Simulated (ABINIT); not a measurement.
# BaTe: electron–phonon self-energy of the band edges in ABINIT

Wanted: Fan–Migdal and Debye–Waller terms at the band edges of BaTe, and their convergence with the wavevector mesh.

Main program and level: ABINIT 10.8.3; DFT LDA, scalar-relativistic, plane waves, PseudoDojo norm-conserving pseudopotentials.

The database entry behind the starting cell differs from later determinations by our own check (about 2.5 % short), so it need not match the best structure at ambient conditions.

## 1. Set-up

It takes space group Fm-3m (No. 225, cubic). Conventional cell: a = 6.820 Å, b = 6.820 Å, c = 6.820 Å, α = 90.00°, β = 90.00°, γ = 90.00°. Nearest to Ba lie 6 Te at 3.41 Å. Nearest to Te lie 6 Ba at 3.41 Å. Farther neighbours and most contacts between anions are not listed.

## 2. Relaxation

Band edges move by tens of meV for each per cent of volume, so cell and ions are relaxed before anything is read from the bands.

The input, relax.abi:

```
# relaxation
ionmov 2
optcell 2
ecutsm 0.5
dilatmx 1.08
ntime 40
tolmxf 2.0d-06
tolvrs 1.0d-14
prtwf 0
prtden 0
chksymtnons 0

# basis, mesh and filling
ecut 41.0
ngkpt 4 4 4
nshiftk 1
shiftk 0.0 0.0 0.0
istwfk *1
occopt 1
nband 13
nstep 100
diemac 9.0
prtebands 0
prtgsr 0

# cell and atoms
acell 3*1.0 Angstrom
rprim 
    -3.41 0.0 3.41
    0.0 3.41 3.41
    -3.41 3.41 0.0
ntypat 2
znucl 56 52
natom 2
typat 1 2
xred 
    0.0 0.0 0.0
    0.5 0.5 0.5
pp_dirpath "./pseudo"
pseudos "Ba.upf, Te.upf"
```

Launch:

```
$ OMP_NUM_THREADS=1 mpirun -n 4 abinit relax.abi > relax.log
```

Numbers of over 12 decimals in the logs are rounded to 6 here.

The log of the run:

```text
- input  file    -> relax.abi
- output file    -> relax.abo
- root for input  files -> relaxi
- root for output files -> relaxo

 Symmetries : space group Fm -3 m (#225); Bravais cF (face-center cubic)
================================================================================
 Values of the parameters that define the memory need of the present run
     intxc =       0    ionmov =       2      iscf =       7    lmnmax =       6
[...]
0.04688    0.09375
           xangst     -5.5001540199E-31 -5.9513399615E-31  6.7677891234E-32
[...]
xcart     -1.0393784748E-30 -1.1246402609E-30  1.2789267921E-31
                      -6.5044861970E+00  6.5044861970E+00  6.5044861970E+00
             xred      1.7617928192E-31 -1.5651705568E-31 -1.6385188537E-32
                       5.0000000000E-01  5.0000000000E-01  5.0000000000E-01
            znucl       56.00000   52.00000

================================================================================
[key lines of the parts left out:]
pressure_GPa:   5.6546E-06
Total energy (etotal) [Ha]= -1.32932811043915E+02
```

It took 50 s on 4 MPI ranks of Arm Neoverse V1, shared host; peak memory 0.12 GiB.

The steps of the relaxation:

```csv
step,energy less that of the first step (eV),largest force (eV/Å),volume (Å³)
1,0.0000,0.0000,79.30
2,-0.0016,0.0000,79.56
3,-0.0072,0.0000,81.49
4,-0.0072,0.0000,81.56
5,-0.0072,0.0000,81.56
```

```csv
"conventional cell, symmetrised",before,after,change
a (Å),6.820,6.884,+0.9 %
b (Å),6.820,6.884,+0.9 %
c (Å),6.820,6.884,+0.9 %
volume (Å³/atom),39.65,40.78,+2.8 %
```

Final coordinates:

```xyz
2
Lattice="-3.4420 0.0000 3.4420 0.0000 3.4420 3.4420 -3.4420 3.4420 0.0000" Properties=species:S:1:pos:R:3 pbc="T T T"
Ba    0.0000    0.0000    0.0000
Te   -3.4420    3.4420    3.4420
```

Numbers from this step:

```
free energy     : -3617.2861 eV
volume per atom : 40.78 Å³
pressure        : 5.65e-6 GPa
```

The cell grew by 2.8 % in volume.

## 3. Ground state

The ground state, with its potential written out for the Sternheimer part of the self-energy.

The input, gs.abi:

```
# ground state
tolvrs 1.0d-16
prtden 1
prtwf 1

# basis, mesh and filling
ecut 41.0
ngkpt 4 4 4
nshiftk 1
shiftk 0.0 0.0 0.0
istwfk *1
occopt 1
nband 13
nstep 100
diemac 9.0
prtebands 0
prtgsr 0

# cell and atoms
acell 3*1.0 Angstrom
rprim 
    -3.442025864 0.0 3.442025864
    0.0 3.442025864 3.442025864
    -3.442025864 3.442025864 0.0
ntypat 2
znucl 56 52
natom 2
typat 1 2
xred 
    0.0 0.0 0.0
    0.5 0.5 0.5
pp_dirpath "./pseudo"
pseudos "Ba.upf, Te.upf"

prtpot 1
```

Launch:

```
$ OMP_NUM_THREADS=1 mpirun -n 4 abinit gs.abi > gs.log
```

The log of the run:

```text
- input  file    -> gs.abi
- output file    -> gs.abo
- root for input  files -> gsi
- root for output files -> gso

 Symmetries : space group Fm -3 m (#225); Bravais cF (face-center cubic)
================================================================================
 Values of the parameters that define the memory need of the present run
     intxc =       0    ionmov =       0      iscf =       7    lmnmax =       6
     lnmax =       6     mgfft =      54  mpssoang =       3    mqgrid =    3001
[...]
wtk        0.01563    0.12500    0.06250    0.09375    0.37500    0.18750
                         0.04688    0.09375
           xangst      0.0000000000E+00  0.0000000000E+00  0.0000000000E+00
[...]
xcart      0.0000000000E+00  0.0000000000E+00  0.0000000000E+00
                      -6.5044862013E+00  6.5044862013E+00  6.5044862013E+00
             xred      0.0000000000E+00  0.0000000000E+00  0.0000000000E+00
                       5.0000000000E-01  5.0000000000E-01  5.0000000000E-01
            znucl       56.00000   52.00000

================================================================================
[key lines of the parts left out:]
pressure_GPa:  -8.6987E-03
```

Run time: 13 s. Hardware: 4 MPI ranks; peak memory 0.11 GiB; 51 s of CPU time.

Numbers from this step:

| Property | Result |
| --- | --- |
| pressure | -0.008699 GPa |

The run ends at a pressure of -0.01 GPa.

## 4. Linear response on the coarse mesh

Phonons and first-order potentials on the 4×4×4 mesh, with the field response for the long-range dipole terms.

The input, dfpt.abi:

```
ndtset 9

# common to the responses
getwfk_filepath "gso_WFK"
nqpt 1
kptopt 3
rfphon 1
rfatpol 1 2
rfdir 1 1 1
tolvrs 1.0d-08
prtpot 1
prtwf 0
prepgkk 0

# d/dk
qpt1 0.0 0.0 0.0
kptopt1 2
rfphon1 0
rfelfd1 2
iscf1 -3
tolvrs1 0.0
tolwfr1 1.0d-18
prtwf1 1
prtpot1 0

# zone centre: displacements and field
qpt2 0.0 0.0 0.0
kptopt2 2
rfelfd2 3
getddk2 1

# the other wavevectors
qpt3 0.25 0.0 0.0
qpt4 0.5 0.0 0.0
qpt5 0.25 0.25 0.0
qpt6 0.5 0.25 0.0
qpt7 -0.25 0.25 0.0
qpt8 0.5 0.5 0.0
qpt9 -0.25 0.5 0.25
getwfq_filepath3 "gso_WFK"
getwfq_filepath4 "gso_WFK"
getwfq_filepath5 "gso_WFK"
getwfq_filepath6 "gso_WFK"
getwfq_filepath7 "gso_WFK"
getwfq_filepath8 "gso_WFK"
getwfq_filepath9 "gso_WFK"

# basis, mesh and filling
ecut 41.0
ngkpt 4 4 4
nshiftk 1
shiftk 0.0 0.0 0.0
istwfk *1
occopt 1
nband 13
nstep 100
diemac 9.0
prtebands 0
prtgsr 0

# cell and atoms
acell 3*1.0 Angstrom
rprim 
    -3.442025864 0.0 3.442025864
    0.0 3.442025864 3.442025864
    -3.442025864 3.442025864 0.0
ntypat 2
znucl 56 52
natom 2
typat 1 2
xred 
    0.0 0.0 0.0
    0.5 0.5 0.5
pp_dirpath "./pseudo"
pseudos "Ba.upf, Te.upf"
```

Launch:

```
$ OMP_NUM_THREADS=1 mpirun -n 4 abinit dfpt.abi > dfpt.log
```

The log of the run:

```text
- input  file    -> dfpt.abi
- output file    -> dfpt.abo
- root for input  files -> dfpti
- root for output files -> dfpto

 DATASET    1 : space group Fm -3 m (#225); Bravais cF (face-center cubic)
================================================================================
 Values of the parameters that define the memory need for DATASET  1 (RF).
     intxc =       0      iscf =      -3    lmnmax =       6     lnmax =       6
     mgfft =      54  mpssoang =       3    mqgrid =    3001     natom =       2
[...]
[...]
                       outvars : Printing only first  50 k-points.
           xangst      0.0000000000E+00  0.0000000000E+00  0.0000000000E+00
[...]
xcart      0.0000000000E+00  0.0000000000E+00  0.0000000000E+00
                      -6.5044862013E+00  6.5044862013E+00  6.5044862013E+00
             xred      0.0000000000E+00  0.0000000000E+00  0.0000000000E+00
                       5.0000000000E-01  5.0000000000E-01  5.0000000000E-01
            znucl       56.00000   52.00000

================================================================================
```

Wall time 25 min (4 MPI ranks); peak memory 0.21 GiB.

ε∞:

```
7.57 0.00 0.00
0.00 7.57 0.00
0.00 0.00 7.57
```

The ε∞ is isotropic, 7.57.

## 5. Bands for the sum, k-mesh 4×4×4

The sum over wavevectors needs wavefunctions at k + q, with a few empty bands.

The input, nscf4_23.abi:

```
# bands on the mesh of the sum
iscf -2
getden_filepath "gso_DEN"
tolwfr 1.0d-16
nbdbuf 4
prtwf 1

# basis, mesh and filling
ecut 41.0
ngkpt 4 4 4
nshiftk 1
shiftk 0.0 0.0 0.0
istwfk *1
occopt 1
nband 27
nstep 100
diemac 9.0
prtebands 0
prtgsr 0

# cell and atoms
acell 3*1.0 Angstrom
rprim 
    -3.442025864 0.0 3.442025864
    0.0 3.442025864 3.442025864
    -3.442025864 3.442025864 0.0
ntypat 2
znucl 56 52
natom 2
typat 1 2
xred 
    0.0 0.0 0.0
    0.5 0.5 0.5
pp_dirpath "./pseudo"
pseudos "Ba.upf, Te.upf"
```

Launch:

```
$ OMP_NUM_THREADS=1 mpirun -n 4 abinit nscf4_23.abi > nscf4_23.log
```

The log of the run:

```text
- input  file    -> nscf4_23.abi
- output file    -> nscf4_23.abo
- root for input  files -> nscf4_23i
- root for output files -> nscf4_23o

 Symmetries : space group Fm -3 m (#225); Bravais cF (face-center cubic)
================================================================================
 Values of the parameters that define the memory need of the present run
     intxc =       0    ionmov =       0      iscf =      -2    lmnmax =       6
     lnmax =       6     mgfft =      54  mpssoang =       3    mqgrid =    3001
[...]
typat      1  2
              wtk        0.01563    0.12500    0.06250    0.09375    0.37500    0.18750
                         0.04688    0.09375
           xangst      0.0000000000E+00  0.0000000000E+00  0.0000000000E+00
[...]
xcart      0.0000000000E+00  0.0000000000E+00  0.0000000000E+00
                      -6.5044862013E+00  6.5044862013E+00  6.5044862013E+00
             xred      0.0000000000E+00  0.0000000000E+00  0.0000000000E+00
                       5.0000000000E-01  5.0000000000E-01  5.0000000000E-01
            znucl       56.00000   52.00000

================================================================================
```

Elapsed: 13 s, on 4 MPI ranks; peak memory 0.09 GiB; 50 s of CPU time.

This step gave:

```yaml
gap_on_the_mesh_of_this_run: 1.316 eV
```

## 6. Self-energy, k-mesh 4×4×4, fine mesh 4×4×4

The Fan–Migdal and Debye–Waller terms at the band edges. High empty bands enter by the Sternheimer equation, and the divergence of polar coupling at the zone centre is integrated analytically.

The input, eph_q4.abi:

```
# electron-phonon self-energy
optdriver 7
eph_task 4
getddb_filepath "merged_DDB"
getdvdb_filepath "merged_DVDB"
getwfk_filepath "nscf4_23o_WFK"
getpot_filepath "gso_POT"
ddb_ngqpt 4 4 4
eph_ngqpt_fine 4 4 4
eph_stern 1
eph_intmeth 1
zcut 0.01 eV
tmesh 0.0 100.0 9
gw_qprange 0
symsigma 1
eph_frohl_ntheta 12
nfreqsp 241
freqspmax 2.4 eV
prtphdos 0
mixprec 1
boxcutmin 1.1
tolwfr 1.0d-14

# basis, mesh and filling
ecut 41.0
ngkpt 4 4 4
nshiftk 1
shiftk 0.0 0.0 0.0
istwfk *1
occopt 1
nband 23
nstep 100
diemac 9.0
prtebands 0
prtgsr 0

# cell and atoms
acell 3*1.0 Angstrom
rprim 
    -3.442025864 0.0 3.442025864
    0.0 3.442025864 3.442025864
    -3.442025864 3.442025864 0.0
ntypat 2
znucl 56 52
natom 2
typat 1 2
xred 
    0.0 0.0 0.0
    0.5 0.5 0.5
pp_dirpath "./pseudo"
pseudos "Ba.upf, Te.upf"
```

The input, mrgddb.in:

```
merged_DDB
merged
8
dfpto_DS2_DDB
dfpto_DS3_DDB
dfpto_DS4_DDB
dfpto_DS5_DDB
dfpto_DS6_DDB
dfpto_DS7_DDB
dfpto_DS8_DDB
dfpto_DS9_DDB
```

The input, mrgdv.in:

```
merged_DVDB
merged
28
dfpto_DS2_POT1
dfpto_DS2_POT4
dfpto_DS3_POT1
dfpto_DS3_POT2
dfpto_DS3_POT4
dfpto_DS3_POT5
dfpto_DS4_POT1
dfpto_DS4_POT2
dfpto_DS4_POT4
dfpto_DS4_POT5
dfpto_DS5_POT1
dfpto_DS5_POT4
dfpto_DS6_POT1
dfpto_DS6_POT2
dfpto_DS6_POT3
dfpto_DS6_POT4
dfpto_DS6_POT5
dfpto_DS6_POT6
dfpto_DS7_POT1
dfpto_DS7_POT3
dfpto_DS7_POT4
dfpto_DS7_POT6
dfpto_DS8_POT1
dfpto_DS8_POT4
dfpto_DS9_POT1
dfpto_DS9_POT2
dfpto_DS9_POT4
dfpto_DS9_POT5
```

Launch:

```
$ OMP_NUM_THREADS=1 mpirun -n 4 abinit eph_q4.abi > eph_q4.log
```

The log of the run:

```text
- input  file    -> eph_q4.abi
- output file    -> eph_q4.abo
- root for input  files -> eph_q4i
- root for output files -> eph_q4o

 Symmetries : space group Fm -3 m (#225); Bravais cF (face-center cubic)
================================================================================
 Values of the parameters that define the memory need of the present run
     intxc =       0    ionmov =       0      iscf =       7    lmnmax =       6
     lnmax =       6     mgfft =      30  mpssoang =       3    mqgrid =    3001
[...]
tolwfr      1.00000000E-14
            tmesh      0.00000000E+00  1.00000000E+02  9.00000000E+00
            typat      1  2
           xangst      0.0000000000E+00  0.0000000000E+00  0.0000000000E+00
[...]
xcart      0.0000000000E+00  0.0000000000E+00  0.0000000000E+00
                      -6.5044862013E+00  6.5044862013E+00  6.5044862013E+00
             xred      0.0000000000E+00  0.0000000000E+00  0.0000000000E+00
                       5.0000000000E-01  5.0000000000E-01  5.0000000000E-01
             zcut      3.67493222E-04 Hartree
            znucl       56.00000   52.00000

================================================================================
```

It took 11 s on 4 MPI ranks; peak memory 0.12 GiB; 43 s of CPU time.

Bands 1 to 13 are filled; E_QP and Z are left blank where the level sits near a pole and the linearised equation fails. Self energy, by row:

```csv
T (K),k1,k2,k3,band,E_KS (eV),E_QP (eV),E_QP - E_KS (eV),Re Sigma(E_KS) (eV),Im Sigma(E_KS) (eV),Z,Fan-Migdal (eV),Debye-Waller (eV)
0,0,0,0,11,3.787,3.863,0.076,0.077,0,0.98,0.008,0.069
0,0,0,0,12,3.787,3.863,0.076,0.077,0,0.98,0.008,0.069
0,0,0,0,13,3.787,3.863,0.076,0.077,0,0.98,0.008,0.069
0,0,0,0,14,6.603,6.531,-0.072,-0.075,0,0.964,-0.204,0.129
0,0,0,0,15,6.603,6.531,-0.072,-0.075,0,0.964,-0.204,0.129
0,0,0,0,16,6.603,6.531,-0.072,-0.075,0,0.964,-0.204,0.129
300,0,0,0,11,3.787,3.873,0.086,0.094,-0.001,0.913,-0.365,0.459
300,0,0,0,12,3.787,3.873,0.086,0.094,-0.001,0.913,-0.365,0.459
300,0,0,0,13,3.787,3.873,0.086,0.094,-0.001,0.913,-0.365,0.459
300,0,0,0,14,6.603,6.532,-0.071,-0.085,-0.002,0.841,-0.937,0.852
300,0,0,0,15,6.603,6.532,-0.071,-0.085,-0.002,0.841,-0.937,0.852
300,0,0,0,16,6.603,6.532,-0.071,-0.085,-0.002,0.841,-0.937,0.852
600,0,0,0,11,3.787,3.883,0.097,0.115,-0.002,0.841,-0.797,0.911
600,0,0,0,12,3.787,3.883,0.097,0.115,-0.002,0.841,-0.797,0.911
600,0,0,0,13,3.787,3.883,0.097,0.115,-0.002,0.841,-0.797,0.911
600,0,0,0,14,6.603,6.532,-0.071,-0.097,-0.004,0.728,-1.79,1.693
600,0,0,0,15,6.603,6.532,-0.071,-0.097,-0.004,0.728,-1.79,1.693
600,0,0,0,16,6.603,6.532,-0.071,-0.097,-0.004,0.728,-1.79,1.693
0,0.5,0.5,0,12,3.413,3.473,0.06,0.071,-0.002,0.846,-0.007,0.078
0,0.5,0.5,0,13,3.413,3.473,0.06,0.071,-0.002,0.846,-0.007,0.078
0,0.5,0.5,0,14,5.103,5.034,-0.069,-0.07,0,0.988,-0.185,0.115
300,0.5,0.5,0,12,3.413,3.455,0.042,0.07,-0.007,0.608,-0.45,0.52
300,0.5,0.5,0,13,3.413,3.455,0.042,0.07,-0.007,0.608,-0.45,0.52
300,0.5,0.5,0,14,5.103,5.056,-0.047,-0.05,-0.001,0.936,-0.808,0.758
600,0.5,0.5,0,12,3.413,-,-,0.068,-0.013,-,-0.964,1.032
600,0.5,0.5,0,13,3.413,-,-,0.068,-0.013,-,-0.964,1.032
600,0.5,0.5,0,14,5.103,5.079,-0.024,-0.028,-0.001,0.881,-1.534,1.506
```

Non-adiabatic Allen-Heine-Cardona theory, fixed cell. The shift of the fundamental gap, on the mass shell by temperature:

```csv
temperature (K),"shift of the fundamental gap, on the mass shell (meV)"
0,-147
100,-146
200,-145
300,-144
400,-144
500,-143
600,-143
700,-142
800,-142
```

## 7. The electron–phonon self-energy, k-mesh 8×8×8, fine mesh 8×8×8

A denser mesh for the sum, with the potentials interpolated from the coarse one.

eph_q8.abi, as its differences from eph_q4.abi of step 6:

```diff
@@ -5,6 +5,6 @@
 getdvdb_filepath "merged_DVDB"
-getwfk_filepath "nscf4_23o_WFK"
+getwfk_filepath "nscf8_23o_WFK"
 getpot_filepath "gso_POT"
 ddb_ngqpt 4 4 4
-eph_ngqpt_fine 4 4 4
+eph_ngqpt_fine 8 8 8
 eph_stern 1
@@ -25,3 +25,3 @@
 ecut 41.0
-ngkpt 4 4 4
+ngkpt 8 8 8
 nshiftk 1
```

Launch:

```
$ OMP_NUM_THREADS=1 mpirun -n 4 abinit eph_q8.abi > eph_q8.log
```

The log of the run:

```text
- input  file    -> eph_q8.abi
- output file    -> eph_q8.abo
- root for input  files -> eph_q8i
- root for output files -> eph_q8o

 Symmetries : space group Fm -3 m (#225); Bravais cF (face-center cubic)
================================================================================
 Values of the parameters that define the memory need of the present run
     intxc =       0    ionmov =       0      iscf =       7    lmnmax =       6
     lnmax =       6     mgfft =      30  mpssoang =       3    mqgrid =    3001
[...]
tolwfr      1.00000000E-14
            tmesh      0.00000000E+00  1.00000000E+02  9.00000000E+00
            typat      1  2
           xangst      0.0000000000E+00  0.0000000000E+00  0.0000000000E+00
[...]
xcart      0.0000000000E+00  0.0000000000E+00  0.0000000000E+00
                      -6.5044862013E+00  6.5044862013E+00  6.5044862013E+00
             xred      0.0000000000E+00  0.0000000000E+00  0.0000000000E+00
                       5.0000000000E-01  5.0000000000E-01  5.0000000000E-01
             zcut      3.67493222E-04 Hartree
            znucl       56.00000   52.00000

================================================================================
```

Elapsed: 36 s, on 4 MPI ranks; peak memory 0.19 GiB; 2.4 min of CPU time.

Bands 1 to 13 are filled; E_QP and Z are left blank where the level sits near a pole and the linearised equation fails. Self energy, by row:

```csv
T (K),k1,k2,k3,band,E_KS (eV),E_QP (eV),E_QP - E_KS (eV),Re Sigma(E_KS) (eV),Im Sigma(E_KS) (eV),Z,Fan-Migdal (eV),Debye-Waller (eV)
0,0,0,0,11,3.787,3.83,0.043,0.045,0,0.964,-0.026,0.071
0,0,0,0,12,3.787,3.83,0.043,0.045,0,0.964,-0.026,0.071
0,0,0,0,13,3.787,3.83,0.043,0.045,0,0.964,-0.026,0.071
0,0,0,0,14,6.603,6.57,-0.033,-0.044,-0.004,0.745,-0.176,0.132
0,0,0,0,15,6.603,6.57,-0.033,-0.044,-0.004,0.745,-0.176,0.132
0,0,0,0,16,6.603,6.57,-0.033,-0.044,-0.004,0.745,-0.176,0.132
300,0,0,0,11,3.787,3.848,0.061,0.071,-0.002,0.861,-0.42,0.491
300,0,0,0,12,3.787,3.848,0.061,0.071,-0.002,0.861,-0.42,0.491
300,0,0,0,13,3.787,3.848,0.061,0.071,-0.002,0.861,-0.42,0.491
300,0,0,0,14,6.603,6.544,-0.059,-0.083,-0.036,0.708,-0.995,0.911
300,0,0,0,15,6.603,6.544,-0.059,-0.083,-0.036,0.708,-0.995,0.911
300,0,0,0,16,6.603,6.544,-0.059,-0.083,-0.036,0.708,-0.995,0.911
600,0,0,0,11,3.787,3.866,0.079,0.104,-0.003,0.756,-0.871,0.975
600,0,0,0,12,3.787,3.866,0.079,0.104,-0.003,0.756,-0.871,0.975
600,0,0,0,13,3.787,3.866,0.079,0.104,-0.003,0.756,-0.871,0.975
600,0,0,0,14,6.603,6.501,-0.102,-0.132,-0.078,0.773,-1.943,1.811
600,0,0,0,15,6.603,6.501,-0.102,-0.132,-0.078,0.773,-1.943,1.811
600,0,0,0,16,6.603,6.501,-0.102,-0.132,-0.078,0.773,-1.943,1.811
0,0.5,0.5,0,12,3.413,3.454,0.042,0.051,-0.004,0.813,-0.029,0.08
0,0.5,0.5,0,13,3.413,3.454,0.042,0.051,-0.004,0.813,-0.029,0.08
0,0.5,0.5,0,14,5.103,5.067,-0.036,-0.037,0,0.979,-0.154,0.117
300,0.5,0.5,0,12,3.413,3.462,0.049,0.084,-0.018,0.587,-0.472,0.556
300,0.5,0.5,0,13,3.413,3.462,0.049,0.084,-0.018,0.587,-0.472,0.556
300,0.5,0.5,0,14,5.103,5.079,-0.024,-0.026,-0.001,0.906,-0.836,0.81
600,0.5,0.5,0,12,3.413,-,-,0.127,-0.036,-,-0.979,1.106
600,0.5,0.5,0,13,3.413,-,-,0.127,-0.036,-,-0.979,1.106
600,0.5,0.5,0,14,5.103,5.09,-0.013,-0.016,-0.002,0.83,-1.626,1.611
```

Non-adiabatic Allen-Heine-Cardona theory, fixed cell. Table of shift of the fundamental gap, on the mass shell by temperature:

```csv
temperature (K),"shift of the fundamental gap, on the mass shell (meV)"
0,-82
100,-83
200,-90
300,-97
400,-105
500,-112
600,-120
700,-127
800,-136
```

On the mass shell the zero-point shift moves by +65 meV from the mesh before.

(Part 1 of 3 ends here.)

[Launcher and loader lines and one remark on files are left out of these logs.]

[Logs are printed without paths, hosts, clocks, repeated set-up lines and the standing remarks that a program may print on its own settings, such as how far it seeks lower states.]

[Hosts, paths, dates, database ids (printed as entryN), source tags and the programs' standing remarks are cut or masked in the printed files.]
